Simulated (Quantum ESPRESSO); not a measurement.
# Monolayer MgCl2, strain +4 %: surface electronic structure, part 4 of 4

Aim: the bands that angle-resolved photoemission would see on monolayer MgCl2, strain +4 %, and the vacuum level.

Quantum ESPRESSO 7.5; DFT, PBEsol, plane waves, ultrasoft GBRV pseudopotentials, scalar-relativistic.

So far, gap on the k-mesh (eV): step 2 (relaxing the atoms) 5.18.

## Step 5: Projected DOS and spectra (continued)

Shapes are the site's partial DOS without matrix elements, which overweights lines from ligand s bands. Emission peaks, by row:

```tsv
line	energy (eV)	height (%)
Cl K-beta	-1.258	93.57
Cl K-beta	-0.4582	100
Cl K-beta, E along x	-1.408	91.83
Cl K-beta, E along x	-0.2082	89.86
Cl K-beta, E along y	-1.408	91.83
Cl K-beta, E along y	-0.2082	89.86
Cl K-beta, E along z	-0.6582	142.4
Cl L2,3	-12.56	100
Mg L2,3	-12.71	75.92
Mg L2,3	-2.558	100
```

The spectra weight each projected shell by its atomic cross section (Dirac–Hartree–Slater) and angular factor, for unpolarised light with the analyser at 60° from the beam. Broadening, on top of any smearing of the DOS itself: a Gaussian of 0.2 eV and a Lorentzian of 0.05 eV plus 0 times the binding energy (full widths). Each atom is damped by exp[−depth/(λ cos θ)], θ = 75° from the normal, λ from the universal curve. Curves are cut 10 eV under the photon energy, above any shell that the free atom's threshold puts out of reach, or at the lower edge of the window: 11.2 eV at 21.2 eV, 14.7 eV at 150 eV, 14.7 eV at 250 eV, 14.7 eV at 1486.7 eV and 14.7 eV at 5414.7 eV. A star in tables and legends marks shells that hold the states left over by the projection (0.8 % of the filled ones), a stand-in for orbitals that the files don't project on. Dipole terms alone, which is rough above 3 keV; no background, satellites or final-state effects.

How the area divides among the shells (%):

```tsv
shell	21.2 eV	150 eV	250 eV	1486.7 eV	5414.7 eV
Cl 3s	0.0	23.3	25.8	53.0	78.1
Cl 3p	99.9	76.2	73.5	46.0	20.8
```

## Step 6: Bands by layer

The bands are solved at chosen points on the fixed potential, and their plane-wave coefficients give each state's share by layer.

File bands.in:

```
&control
  calculation = 'bands'
  prefix = 'pes'
  outdir = './tmp'
  pseudo_dir = './pp'
  verbosity = 'high'
/
&system
  ibrav = 0
  nat = 3
  ntyp = 2
  ecutwfc = 40.0
  ecutrho = 200.0
  occupations = 'smearing'
  nbnd = 20
  smearing = 'fd'
  degauss = 0.00147
/
&electrons
  conv_thr = 1.8e-08
  mixing_beta = 0.3
  electron_maxstep = 120
  mixing_mode = 'local-TF'
  diago_full_acc = .true.
/
ATOMIC_SPECIES
Cl 35.4500 cl_pbesol_v1.4.uspp.F.UPF
Mg 24.3050 mg_pbesol_v1.4.uspp.F.UPF
CELL_PARAMETERS angstrom
 4.090822400 0.000000000 0.000000000
 0.000000000 4.090822400 0.000000000
 0.000000000 0.000000000 17.661941630
ATOMIC_POSITIONS crystal
Cl 0.000000000 0.500000000 0.568668350
Mg 0.500000000 0.500000000 0.500000000
Cl 0.500000000 0.000000000 0.431331650
K_POINTS crystal
48
 0.50000000 0.50000000 0.00000000 1
 0.47500000 0.47500000 0.00000000 1
 0.45000000 0.45000000 0.00000000 1
 0.42500000 0.42500000 0.00000000 1
 0.40000000 0.40000000 0.00000000 1
 0.37500000 0.37500000 0.00000000 1
 ! [... 40 more points ...]
 0.50000000 0.42857143 0.00000000 1
 0.50000000 0.46428571 0.00000000 1
```

Command:

```
$ OMP_NUM_THREADS=1 mpirun -n 4 pw.x -nk 4 -in bands.in > bands.out
```

The program printed:

```text
[banner, memory and clock lines left out]
Program PWSCF v.7.5 starts

          URL

     Atomic positions and unit cell read from directory:
     ./tmp/pes.save/

     Message from routine setup:
     using ibrav=0 with symmetry is DISCOURAGED, use correct ibrav instead

     G-vector sticks info

     bravais-lattice index     =            0
     lattice parameter (alat)  =       7.7305  a.u.
     unit-cell volume          =    1994.6022 (a.u.)^3
     number of atoms/cell      =            3
     number of atomic types    =            2
     number of electrons       =        24.00
     number of Kohn-Sham states=           20
     kinetic-energy cutoff     =      40.0000  Ry
     charge density cutoff     =     200.0000  Ry
     Exchange-correlation= SLA  PW   PSX  PSC
                           (   1   4  10   8   0   0   0)

     celldm(1)=   7.730534  celldm(2)=   0.000000  celldm(3)=   0.000000
     celldm(4)=   0.000000  celldm(5)=   0.000000  celldm(6)=   0.000000

     crystal axes: (cart. coord. in units of alat)
               a(1) = (   1.000000   0.000000   0.000000 )
               a(2) = (   0.000000   1.000000   0.000000 )
               a(3) = (   0.000000   0.000000   4.317455 )

     reciprocal axes: (cart. coord. in units 2 pi/alat)
               b(1) = (  1.000000  0.000000  0.000000 )
               b(2) = (  0.000000  1.000000  0.000000 )
               b(3) = (  0.000000  0.000000  0.231618 )

     PseudoPot. # 1 for Cl read from file:
     ./pp/cl_pbesol_v1.4.uspp.F.UPF
     Pseudo is Ultrasoft + core correction, Zval =  7.0
     Generated by new atomic code, or converted to UPF format
     Using radial grid of  909 points,  6 beta functions with:
                l(1) =   0
                l(2) =   0
                l(3) =   1
                l(4) =   1
                l(5) =   2
                l(6) =   2
     Q(r) pseudized with  8 coefficients,  rinner =    1.300   1.300   1.300
                                                       1.300   1.300

     PseudoPot. # 2 for Mg read from file:
     ./pp/mg_pbesol_v1.4.uspp.F.UPF
     Pseudo is Ultrasoft, Zval = 10.0
     Generated by new atomic code, or converted to UPF format
     Using radial grid of  821 points,  7 beta functions with:
                l(1) =   0
                l(2) =   0
                l(3) =   0
                l(4) =   1
                l(5) =   1
                l(6) =   2
                l(7) =   2
     Q(r) pseudized with  8 coefficients,  rinner =    1.200   1.200   1.200
                                                       1.200   1.200

     atomic species   valence    mass     pseudopotential
     Cl                7.00    35.45000     Cl( 1.00)
     Mg               10.00    24.30500     Mg( 1.00)

      8 Sym. Ops. (no inversion) found

                                    s                        frac. trans.

      isym =  1     identity

 cryst.   s( 1) = (     1          0          0      )
                  (     0          1          0      )
                  (     0          0          1      )

 cart.    s( 1) = (  1.0000000  0.0000000  0.0000000 )
                  (  0.0000000  1.0000000  0.0000000 )
                  (  0.0000000  0.0000000  1.0000000 )

      isym =  2     180 deg rotation - cart. axis [0,0,1]

 cryst.   s( 2) = (    -1          0          0      )
                  (     0         -1          0      )
                  (     0          0          1      )

 cart.    s( 2) = ( -1.0000000  0.0000000  0.0000000 )
                  (  0.0000000 -1.0000000  0.0000000 )
                  (  0.0000000  0.0000000  1.0000000 )

      isym =  3     180 deg rotation - cart. axis [1,1,0]

 cryst.   s( 3) = (     0          1          0      )
                  (     1          0          0      )
                  (     0          0         -1      )

 cart.    s( 3) = (  0.0000000  1.0000000  0.0000000 )
[...]
isym =  4     180 deg rotation - cart. axis [1,-1,0]

 cryst.   s( 4) = (     0         -1          0      )
[...]
cart.    s( 4) = (  0.0000000 -1.0000000  0.0000000 )
[...]
isym =  5     inv. 180 deg rotation - cart. axis [0,1,0]

 cryst.   s( 5) = (     1          0          0      )
[...]
cart.    s( 5) = (  1.0000000  0.0000000  0.0000000 )
[...]
isym =  6     inv. 180 deg rotation - cart. axis [1,0,0]

 cryst.   s( 6) = (    -1          0          0      )
[...]
cart.    s( 6) = ( -1.0000000  0.0000000  0.0000000 )
[...]
isym =  7     inv.  90 deg rotation - cart. axis [0,0,-1]

 cryst.   s( 7) = (     0          1          0      )
[...]
cart.    s( 7) = (  0.0000000 -1.0000000  0.0000000 )
[...]
(  0.0000000  0.0000000 -1.0000000 )

      isym =  8     inv.  90 deg rotation - cart. axis [0,0,1]

 cryst.   s( 8) = (     0         -1          0      )
                  (     1          0          0      )
                  (     0          0         -1      )

 cart.    s( 8) = (  0.0000000  1.0000000  0.0000000 )
                  ( -1.0000000  0.0000000  0.0000000 )
                  (  0.0000000  0.0000000 -1.0000000 )

   Cartesian axes

     site n.     atom                  positions (alat units)
[...]
2        Mg     tau(   2) = (  0.5000000  0.5000000  0.5000000  )
         3        Cl     tau(   3) = (  0.5000000  0.0000000  0.4313317  )

     number of k points=    48  Fermi-Dirac smearing, width (Ry)=  0.0015
                       cart. coord. in units 2pi/alat
        k(    1) = (   0.5000000   0.5000000   0.0000000), wk =   0.0416667
        k(    2) = (   0.4750000   0.4750000   0.0000000), wk =   0.0416667
        k(    3) = (   0.4500000   0.4500000   0.0000000), wk =   0.0416667
        k(    4) = (   0.4250000   0.4250000   0.0000000), wk =   0.0416667
        k(    5) = (   0.4000000   0.4000000   0.0000000), wk =   0.0416667
        k(    6) = (   0.3750000   0.3750000   0.0000000), wk =   0.0416667
        k(    7) = (   0.3500000   0.3500000   0.0000000), wk =   0.0416667
        k(    8) = (   0.3250000   0.3250000   0.0000000), wk =   0.0416667
        k(    9) = (   0.3000000   0.3000000   0.0000000), wk =   0.0416667
        k(   10) = (   0.2750000   0.2750000   0.0000000), wk =   0.0416667
[...]
cryst. coord.
[...]
k(   44) = (   0.5000000   0.3214286   0.0000000), wk =   0.0416667
        k(   45) = (   0.5000000   0.3571429   0.0000000), wk =   0.0416667
        k(   46) = (   0.5000000   0.3928571   0.0000000), wk =   0.0416667
        k(   47) = (   0.5000000   0.4285714   0.0000000), wk =   0.0416667
        k(   48) = (   0.5000000   0.4642857   0.0000000), wk =   0.0416667

     Dense  grid:    95347 G-vectors     FFT dimensions: (  36,  36, 160)

     Smooth grid:    68127 G-vectors     FFT dimensions: (  32,  32, 135)

     Dynamical RAM for                 wfc:       2.60 MB

     Dynamical RAM for     wfc (w. buffer):       2.60 MB

     Dynamical RAM for           str. fact:       2.91 MB

     Dynamical RAM for           local pot:       0.00 MB

     Dynamical RAM for          nlocal pot:       7.15 MB

     Dynamical RAM for                qrad:       3.03 MB

     Dynamical RAM for          rho,v,vnew:       9.11 MB

     Dynamical RAM for           G-vectors:       5.98 MB

     Dynamical RAM for          h,s,v(r/c):       0.07 MB

     Dynamical RAM for          <psi|beta>:       0.02 MB

     Dynamical RAM for                 psi:       5.20 MB

     Dynamical RAM for                hpsi:       5.20 MB

     Dynamical RAM for                spsi:       5.20 MB

     Dynamical RAM for      wfcinit/wfcrot:       5.21 MB

     Dynamical RAM for           addusdens:      76.38 MB

     The potential is recalculated from file :
     ./tmp/pes.save/charge-density

     negative rho (up, down):  3.071E-02 0.000E+00
     Starting wfcs are   13 randomized atomic wfcs +    7 random wfcs

     Band Structure Calculation
     Davidson diagonalization with overlap

     Computing kpt #:     1  of    12 on this pool

     Computing kpt #:     2  of    12 on this pool

     Computing kpt #:     3  of    12 on this pool

     Computing kpt #:     4  of    12 on this pool

     Computing kpt #:     5  of    12 on this pool

     Computing kpt #:     6  of    12 on this pool

     Computing kpt #:     7  of    12 on this pool

     Computing kpt #:     8  of    12 on this pool

     Computing kpt #:     9  of    12 on this pool

     Computing kpt #:    10  of    12 on this pool

     Computing kpt #:    11  of    12 on this pool

     Computing kpt #:    12  of    12 on this pool

     ethr =  7.50E-11,  avg # of iterations = 68.4

     End of band structure calculation

          k = 0.5000 0.5000 0.0000 (  8480 PWs)   bands (ev):

   -78.8666 -45.8561 -45.8141 -45.8141 -18.2246 -18.2246  -8.6010  -7.3409
    -6.9197  -6.5193  -6.5193  -5.9362   1.5726   1.5726   2.8606   4.2952
     4.6217   5.2223   5.6811   6.0659

          k = 0.4750 0.4750 0.0000 (  8517 PWs)   bands (ev):

   -78.8666 -45.8561 -45.8141 -45.8141 -18.2271 -18.2244  -8.5949  -7.3430
    -6.9202  -6.5184  -6.5156  -5.9317   1.5795   1.5898   2.8613   4.2960
     4.5716   5.1780   5.5574   5.9894

          k = 0.4500 0.4500 0.0000 (  8501 PWs)   bands (ev):

   -78.8666 -45.8561 -45.8141 -45.8141 -18.2343 -18.2237  -8.5767  -7.3489
    -6.9217  -6.5154  -6.5046  -5.9188   1.5997   1.6408   2.8620   4.2980
     4.4245   5.0501   5.3643   5.7263

          k = 0.4250 0.4250 0.0000 (  8487 PWs)   bands (ev):

   -78.8666 -45.8561 -45.8140 -45.8140 -18.2460 -18.2227  -8.5466  -7.3579
    -6.9238  -6.5096  -6.4869  -5.8989   1.6313   1.7241   2.8581   4.1997
     4.3007   4.8581   5.1785   5.4465

          k = 0.4000 0.4000 0.0000 (  8519 PWs)   bands (ev):

   -78.8666 -45.8561 -45.8140 -45.8140 -18.2620 -18.2212  -8.5050  -7.3688
    -6.9263  -6.5003  -6.4632  -5.8742   1.6699   1.8366   2.8435   3.9305
     4.2998   4.6376   4.9804   5.1837

          k = 0.3750 0.3750 0.0000 (  8523 PWs)   bands (ev):

[...]
4.2626   4.4504   4.7540   4.9495

          k = 0.3500 0.3500 0.0000 (  8493 PWs)   bands (ev):

[...]
4.0998   4.4025   4.5068   4.7562

          k = 0.3250 0.3250 0.0000 (  8483 PWs)   bands (ev):

[...]
3.8868   4.2584   4.4227   4.6111

          k = 0.3000 0.3000 0.0000 (  8505 PWs)   bands (ev):

[...]
3.6758   4.0316   4.4272   4.5390

          k = 0.2750 0.2750 0.0000 (  8505 PWs)   bands (ev):

[...]
3.4854   3.8559   4.3446   4.5648

[...]
k = 0.5000 0.3214 0.0000 (  8516 PWs)   bands (ev):

[...]
4.1512   4.5863   4.8469   5.2045

          k = 0.5000 0.3571 0.0000 (  8498 PWs)   bands (ev):

[...]
4.2383   4.7535   4.9683   5.3790

          k = 0.5000 0.3929 0.0000 (  8494 PWs)   bands (ev):

[...]
-6.9321  -6.5000  -6.4880  -5.8998   1.6670   1.6978   2.8393   4.2583
     4.2807   4.9187   5.1350   5.5837

          k = 0.5000 0.4286 0.0000 (  8514 PWs)   bands (ev):

   -78.8666 -45.8561 -45.8141 -45.8140 -18.2304 -18.2277  -8.5770  -7.3481
    -6.9235  -6.5134  -6.5045  -5.9188   1.6148   1.6287   2.8586   4.2942
     4.4380   5.0676   5.3384   5.8075

          k = 0.5000 0.4643 0.0000 (  8514 PWs)   bands (ev):

   -78.8666 -45.8561 -45.8141 -45.8141 -18.2261 -18.2254  -8.5948  -7.3430
    -6.9203  -6.5183  -6.5155  -5.9316   1.5832   1.5867   2.8611   4.2957
     4.5720   5.1790   5.5524   6.0290

     XML data file, pseudopotentials, collected wavefunctions

                                        0.00s GPU  (     724 calls)
```

Elapsed: 31 s, on 4 MPI ranks of Arm Neoverse V2, shared host.

A(k,E), total over k along the path and E. Zero: valence-band maximum.

Values in eV⁻¹, 12 rows by 16 columns, each cell a mean:
```
0.13 0.00 0.05 0.63 0.90 0.82 0.81 0.82 0.80 0.76 0.79 0.78 0.50 0.01 0.00 0.13
0.02 0.00 0.01 0.02 0.31 0.80 0.82 0.81 0.68 0.13 0.04 0.03 0.02 0.01 0.00 0.02
0.01 0.01 0.01 0.01 0.02 0.04 0.07 0.06 0.03 0.02 0.01 0.01 0.01 0.01 0.01 0.01
0.01 0.01 0.01 0.01 0.02 0.02 0.02 0.02 0.02 0.02 0.02 0.02 0.01 0.01 0.01 0.01
0.02 0.02 0.02 0.03 0.03 0.03 0.03 0.03 0.03 0.03 0.03 0.03 0.03 0.02 0.02 0.02
0.08 0.08 0.10 0.11 0.13 0.14 0.14 0.14 0.13 0.13 0.12 0.12 0.11 0.10 0.08 0.08
1.73 1.93 2.17 2.31 2.37 2.38 2.37 2.38 2.37 2.33 2.34 2.34 2.31 2.24 1.99 1.74
2.38 2.18 1.95 1.82 2.00 2.42 2.47 2.43 2.05 1.81 1.78 1.78 1.80 1.88 2.13 2.38
0.83 0.89 0.92 0.91 0.65 0.22 0.15 0.19 0.59 0.85 0.88 0.86 0.87 0.89 0.88 0.83
0.15 0.10 0.07 0.05 0.04 0.03 0.03 0.03 0.04 0.05 0.06 0.07 0.07 0.08 0.11 0.15
0.02 0.02 0.02 0.02 0.02 0.01 0.01 0.01 0.02 0.02 0.02 0.02 0.02 0.02 0.02 0.02
0.01 0.01 0.01 0.01 0.01 0.01 0.01 0.01 0.01 0.01 0.01 0.01 0.01 0.01 0.01 0.01
```
Columns: k along the path (Å⁻¹) from 0 to 2.62; rows upwards: E (eV) from -6.36 to 7.04.

A(k,E), top over k along the path and E. Zero: valence-band maximum.

Values in eV⁻¹, 12 rows by 16 columns, each cell a mean:
```
0.04 0.00 0.02 0.19 0.30 0.30 0.30 0.32 0.34 0.09 0.07 0.07 0.05 0.00 0.00 0.04
0.01 0.00 0.00 0.01 0.10 0.24 0.25 0.23 0.14 0.02 0.00 0.00 0.00 0.00 0.00 0.01
0.00 0.00 0.00 0.00 0.01 0.01 0.02 0.02 0.01 0.00 0.00 0.00 0.00 0.00 0.00 0.00
0.00 0.00 0.00 0.00 0.01 0.01 0.01 0.01 0.01 0.00 0.00 0.00 0.00 0.00 0.00 0.00
0.01 0.01 0.01 0.01 0.01 0.01 0.01 0.01 0.01 0.01 0.01 0.01 0.01 0.01 0.01 0.01
0.03 0.03 0.03 0.04 0.04 0.05 0.05 0.05 0.05 0.05 0.05 0.05 0.05 0.04 0.03 0.03
0.55 0.61 0.70 0.75 0.78 0.78 0.78 0.78 0.78 0.81 0.85 0.86 0.85 0.81 0.67 0.56
0.75 0.69 0.61 0.56 0.61 0.74 0.75 0.73 0.51 0.32 0.26 0.25 0.28 0.38 0.59 0.74
0.25 0.27 0.28 0.27 0.20 0.07 0.05 0.06 0.27 0.42 0.44 0.43 0.42 0.38 0.30 0.25
0.04 0.03 0.02 0.01 0.01 0.01 0.01 0.01 0.01 0.02 0.03 0.03 0.03 0.03 0.04 0.04
0.01 0.01 0.01 0.01 0.00 0.00 0.00 0.00 0.01 0.01 0.01 0.01 0.01 0.01 0.01 0.01
0.00 0.00 0.00 0.00 0.00 0.00 0.00 0.00 0.00 0.00 0.00 0.00 0.00 0.00 0.00 0.00
```
Columns: k along the path (Å⁻¹) from 0 to 2.62; rows upwards: E (eV) from -6.36 to 7.04.

A(k,E), middle over k along the path and E. Zero: valence-band maximum.

Ten even steps from '0' (0.00 eV⁻¹) to '9' (0.74 eV⁻¹), each cell a mean:
```
000000311111111110023332000000
000000013100000023311000000000
000000000231112310000000000000
000000000001220000000000000000
000000000000000000000000000000
000000000000000000000000000000
000000000000000000000000000000
000000000000000000000000000000
000000000000000000000000000000
000000000000000000000000000000
000000000000000000000000000000
111222233333334444444433222111
999887665555555555555667889999
555555555667777777666666555555
112223346655455431111111222211
011233320000000013333333322110
332100000000000000000000011233
000000000000000000000000000000
000000000000000000000000000000
000000000000000000000000000000
000000000000000000000000000000
000000000000000000000000000000
```
Columns: k along the path (Å⁻¹) from 0 to 2.62; rows upwards: E (eV) from -6.36 to 7.04.

Peaks of A(k,E) at the labelled points: for each region the eleven nearest the zero at most, each over 6 % of that point's highest, and the highest may be left out; weight and spread sum the levels within three half widths or 0.3 eV, so near peaks share levels. Peaks of the spectral function, the first 40 of 49 rows:

```tsv
point	weight on	E (eV)	A (1/eV)	weight near the peak	rms spread of levels (eV)
M	total	-2.86	3.234	1	0
M	total	-1.6	3.483	1	0
M	total	-1.18	3.77	1	0
M	total	-0.78	6.698	2	0
M	total	-0.2	3.415	1	0
M	top	-2.86	0.951	0.293	0
M	top	-1.6	1.239	0.361	0
M	top	-1.18	1.185	0.317	0
M	top	-0.78	1.811	0.534	0
M	top	-0.2	1.26	0.376	0
M	middle	-2.86	0.622	0.193	0
M	middle	-1.6	0.318	0.081	0
M	middle	-1.18	0.658	0.165	0
M	middle	-0.78	1.98	0.609	0
M	middle	-0.2	0.278	0.067	0
Γ	total	-1.42	8.093	3	0.048
Γ	total	-0.52	3.567	1	0
Γ	total	-0.04	6.54	2	0
Γ	total	5.18	3.205	1	0
Γ	total	6.5	3.204	1	0
Γ	top	-1.42	2.525	0.919	0.047
Γ	top	-0.52	0.977	0.265	0
Γ	top	-0.04	2.33	0.717	0
Γ	top	5.18	0.964	0.3	0
Γ	top	6.5	1.182	0.37	0
Γ	middle	-1.48	1.549	0.607	0.051
Γ	middle	-0.52	0.951	0.284	0
Γ	middle	-0.04	0.626	0.182	0
Γ	middle	5.18	0.596	0.187	0
Γ	middle	6.5	0.304	0.094	0
X	total	-2.62	3.24	1	0
X	total	-1.44	3.97	2	0.098
X	total	-1.26	4	2	0.098
X	total	-0.6	3.59	1	0
X	total	-0.22	4.073	2	0.102
X	total	-0.04	3.933	2	0.102
X	total	6.58	3.169	1	0
X	top	-2.62	1.736	0.542	0
X	top	-1.46	0.808	0.245	0.01
X	top	-0.6	0.501	0.114	0
```

States with weight above 0.08 nearest the zero at M of the zone, within the window kept, -2.9 to 7.3 eV (levels that the program groups as degenerate share a row):

```tsv
E (eV)	weight, total	weight, top	weight, middle
-2.86	1.00	0.29	0.19
-1.60	1.00	0.36	0.08
-1.18	1.00	0.32	0.17
-0.78	2.00	0.53	0.61
-0.19	1.00	0.38	0.07
7.31	2.00	0.58	0.42
```

States with weight above 0.08 nearest the zero at Γ of the zone, within the window kept, -2.9 to 7.3 eV (levels that the program groups as degenerate share a row):

```tsv
E (eV)	weight, total	weight, top	weight, middle
-1.50	1.00	0.27	0.33
-1.40	2.00	0.65	0.28
-0.52	1.00	0.27	0.28
-0.04	2.00	0.72	0.18
5.18	1.00	0.30	0.19
6.50	1.00	0.37	0.09
```

States with weight above 0.08 nearest the zero at X of the zone, within the window kept, -2.9 to 7.3 eV (levels that the program groups as degenerate share a row):

```tsv
E (eV)	weight, total	weight, top	weight, middle
-2.62	1.00	0.54	0.19
-1.45	1.00	0.24	0.24
-1.25	1.00	0.00	0.13
-0.61	1.00	0.11	0.25
-0.22	1.00	0.29	0.17
-0.02	1.00	0.70	0.11
6.59	1.00	0.09	0.23
```

## Step 7: What came out

* ionisation potential: 8.01 eV
* electron affinity (Kohn–Sham): 2.83 eV

The valence top of monolayer MgCl2, strain +4 % lies 8.01 eV below the vacuum and the lowest empty level 2.83 eV. The gap on the path is indirect, from a point between M and Γ to Γ. At 21.2 eV the valence spectrum has its highest listed peaks within 10.8 eV at 0.1 eV (Cl 3p), 0.6 eV (Cl 3p), 1.4 eV (Cl 3p) and 2.5 eV (Cl 3p). At 1486.7 eV the valence spectrum has its highest listed peaks within 13 eV at 1.4 eV (Cl 3p) and 12.5 eV (Cl 3s). The shell named is the one with most of the intensity, cross sections included, not always the one with most states there. In the main run, from 1486.7 eV towards hard X-rays the Cl 3s share grows by 25 points, as its cross section falls more slowly with photon energy than those of the shells it gains on. The structure comes from a computed Materials Project entry, not from a measurement. The strain counts from the parent's lattice, not from this functional's own. The affinity uses the Kohn–Sham gap, which is too small, so the true affinity is lower and the true ionisation potential usually higher.

[Logs are printed without paths, hosts, clocks, repeated set-up lines and the standing remarks that a program may print on its own settings, such as how far it seeks lower states.]

[Hosts, paths, dates, database ids (printed as entryN), source tags and the programs' standing remarks are cut or masked in the printed files.]

[Maps of the electrostatic potential energy from the unnamed code leave out the sawtooth potential of an applied field or a dipole correction, so their vacuum need not be flat; work functions include it.]
